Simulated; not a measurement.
# How AgBr absorbs and reflects light, part 2 of 2

Wanted: where AgBr starts to absorb, how strongly, and its refractive index. The cell comes from an older database entry, whose edges can differ from later determinations, mostly by under a per cent.

DFT, PBE, plane-wave PAW, default files, scalar-relativistic, independent-particle optical response without local fields.

So far, electronic dielectric constant ε∞, mean over x, y and z (by symmetry where fewer were run): step 3 (spectrum) 6.41.

The database entry behind the starting cell differs from later determinations by our own check (about 0.6 % short of the room-temperature cell), so it need not match the best structure at ambient conditions.

## Step 4: Static response with local fields

A static field by perturbation theory: the induced potential is included, and the Born charges come with it.

This step: DFT, PBE, plane-wave PAW, default files, scalar-relativistic, static field response by perturbation theory with local fields.

File input.yaml:

```yaml
crystal:
  lattice:
    - [0.0, 2.87015, 2.87015]
    - [2.87015, 0.0, 2.87015]
    - [2.87015, 2.87015, 0.0]
  atoms:
    - { symbol: Ag, position: [0.0, 0.0, 0.0] }
    - { symbol: Br, position: [0.5, 0.5, 0.5] }
kpoints:
  mp_grid: { grid: [7, 7, 7] }
scf:
  occupations: { method: fixed }
hamiltonian:
  xc: pbe
  pseudopotentials: { kind: paw }
dielectric: {}
```

The run is started by

```bash
dft run input.yaml --threads 2 --pin off --max-ram 5120MiB --backend cpu --events-out ev --progress --plain --runs-dir out
```

Numbers of over 12 decimals in the logs are rounded to 6 here.

The log of the run:

```text
[...]
Crystal: 2 atoms, lattice volume = 47.287 Å³
Basis set: ecut = 420 eV, 941 PW (Γ), exchange–correlation on 60×60×60 points (8 copies of the dense FFT grid, shifted against one another)
Bands: 17, of which v1, the nominal top of the filled ones, is band 13 counted from 1 (12 counted from 0)
Symmetry: 48 space group operations
k-points: 40 of 343 (irreducible under 8 space group operations, time reversal used)
[...]
SCF iter   1: F=—  HF=-10374.346967 eV  |F-HF|=—  |Δ(HF+E_count)|=         —  Δρ=3.77e-4  dr2=3.74e-5  ethr=1.77e-3  ⟨swp⟩=5.0  Hψ=2829  notcnv=0  defer=75
[...]
SCF iter   7: F=-10374.348617 eV  HF=-10374.348617 eV  |F-HF|=3.64e-12  |Δ(HF+E_count)|=   2.84e-9  Δρ=1.63e-7  dr2=6.81e-12  ethr=1.00e-12  ⟨swp⟩=4.2  Hψ=2831  notcnv=0
SCF 1 converged in 7 iterations: F = -10374.348617 eV  dr2 = 6.81e-12
[...]
DFPT response loops at Γ: preconditioner auto → none (the input reference at scf.mixing.eps_inf says where Resta's filter doesn't serve); β = 0.50; Broyden in place of MSR1
── the response to a field inside a basis, on 8×8×8 k-points: an SCF that follows is theirs, and a resumed run solves both again ──
Bands: 14, of which v1, the nominal top of the filled ones, is band 13 counted from 1 (12 counted from 0)
k-points: 60 of 512 (irreducible under 12 space group operations)
[...]
Eigensolver: Dense (60 Hₖ)
SCF iter   1: F=—  HF=-10374.345467 eV  |F-HF|=—  |Δ(HF+E_count)|=         —  Δρ=3.70e-4  dr2=7.51e-6  ethr=1.00e-1
[...]
SCF iter   4: F=-10374.345485 eV  HF=-10374.345485 eV  |F-HF|=7.24e-9  |Δ(HF+E_count)|=   1.37e-7  Δρ=1.31e-5  dr2=3.96e-8  ethr=5.17e-9
SCF 1 converged in 4 iterations: F = -10374.345485 eV  dr2 = 3.96e-8
[...]
SCF converged after 7 iterations
Free energy (F): -10374.348617 eV
[...]
Internal energy: -10374.348617 eV  (E = F + TS)
E sigma→0 (E₀):  -10374.348617 eV
Fermi energy:    8.135038 eV
[...]
--- Band table (eV; the first three rows and the last of 40) ---
  k-point 0: bands = [... 9 lower, 5.4100, 6.2732, 6.2732, 6.2732, 8.8803, 18.1311, 18.1311, 18.1311]
  k-point 1: bands = [... 9 lower, 5.4654, 5.8989, 6.8418, 6.8418, 9.9241, 16.5539, 17.6007, 17.6007]
  k-point 2: bands = [... 9 lower, 5.5937, 5.9227, 7.6200, 7.6200, 11.3996, 15.0947, 16.0860, 16.0860]
  k-point 39: bands = [... 9 lower, 5.7749, 5.9968, 6.1176, 6.9163, 11.9006, 14.9099, 16.0706, 16.3319]
--- Dielectric response (ions clamped): 3 representative field directions + reference, inside a basis on a mesh of 512 k-points (Σ response iterations 15) ---
  ε∞ (high-frequency dielectric tensor):
        6.129059     0.000000     0.000000
        0.000000     6.129059    -0.000000
        0.000000    -0.000000     6.129059
  Born effective charges Z* (e; rows j = field, columns β = displacement):
    site 0:
         1.52000    0.00000    0.00000
        -0.00000    1.52000   -0.00000
        -0.00000   -0.00000    1.52000
    site 1:
        -1.52000   -0.00000   -0.00000
         0.00000   -1.52000    0.00000
         0.00000    0.00000   -1.52000
  Z* charge neutrality: 1.951e-4 e pre-enforcement
  solved inside a basis spanned on kpoints, on 8×8×8 k-points, its susceptibility summed on 12×12×12: ε∞ is read to err by 1.6e-2, Z* by 2.0e-2 e (field_mesh: kpoints solves on kpoints); Z* is corrected for what the basis lacks
```

Elapsed: 20 s, on 2 threads of Arm Neoverse V2, shared host; peak memory 0.46 GiB.

This step gave:

```
electronic dielectric constant ε∞, mean over x, y and z (by symmetry where fewer were run) : 6.129
```

ε∞ with local fields:

```
6.13 0.00 0.00
0.00 6.13 0.00
0.00 0.00 6.13
```

Diagonal elements. Born, by row:

```tsv
atom	Z*xx (e)	Z*yy (e)	Z*zz (e)
Ag1	1.52	1.52	1.52
Br2	-1.52	-1.52	-1.52
```

Mean Born charges are Ag +1.52 and Br -1.52, against formal valences of +1 and -1. That of Ag exceeds its valence by 52 %, the mark of charge moving along hybridised bonds as the atoms shift.

## Step 5: Summary of results

```yaml
gap_on_the_path: 0.672 eV
least_direct_gap_on_the_path: 2.61 eV
electronic_dielectric_constant_eps_infinity_mean_over_x_y_and_z_by_symmetry_where_fewer_were_run_independent_particles: 6.41
absorption_onset_first_axis_alpha_over_1e4_cm_minus1_or_the_direct_gap_if_that_lies_higher: 2.61 eV
main_peak_of_im_epsilon_first_axis: 4.49 eV
photocurrent_from_vertical_transitions_in_a_film_500_nm_thick_on_a_perfect_mirror_two_passes_am1p5g_no_front_reflection_all_carriers_collected: 4.93 mA/cm²
electronic_dielectric_constant_eps_infinity_mean_over_x_y_and_z_by_symmetry_where_fewer_were_run_static_response_with_local_fields: 6.13
```

At this level (PBE, independent particles) AgBr has ε∞ = 6.41 (6.13 with local fields) and n = 2.56 at 1550 nm; absorption sets in near 2.6 eV, and Im ε peaks at 4.5 eV. The gap is indirect (0.67 eV), so absorption without phonons can begin only at the direct gap of 2.61 eV. Lines 0.1 eV wide carry a tail of absorption under the direct gap, past the threshold already at 2.54 eV. Absorption passes 10⁴ cm⁻¹ from the direct gap on, 2.61 eV, inside the visible range. Distinct maxima of Im ε, read by a parabola through the highest points, lie at 4.49 eV (13), 5.92 eV (5.2), 7.83 eV (5.5) and 10.30 eV (4.4). The f-sum over the summed bands holds 20.1 of the cell's 26 electrons outside the frozen cores, 10 of which lie in bands more than 12 eV below the Fermi level, whose transitions come at higher energies. Up to 40 eV the strength has a mean oscillator energy of 9.3 eV, well above the main peak, so higher transitions carry much of it. A film 1 µm thick would pass 59 % of daylight and look yellow in transmission (x = 0.428, y = 0.514). A larger true gap would move the edge to shorter wavelengths and change the colour. With local fields and the functional's kernel the static response is 6.13 against 6.41 for independent particles (-4 %). In the base spectrum excitons and phonon-assisted transitions are missing, and so are local fields; PBE gaps are as a rule too small, which pulls the onset down and ε∞ up. In the base run ε includes the program's bounded estimate of what the bands above those summed add.

[Logs are printed without paths, hosts, clocks, repeated set-up lines and the standing remarks that a program may print on its own settings, such as how far it seeks lower states.]

[Hosts, paths, dates, database ids (printed as entryN), source tags and the programs' standing remarks are cut or masked in the printed files.]
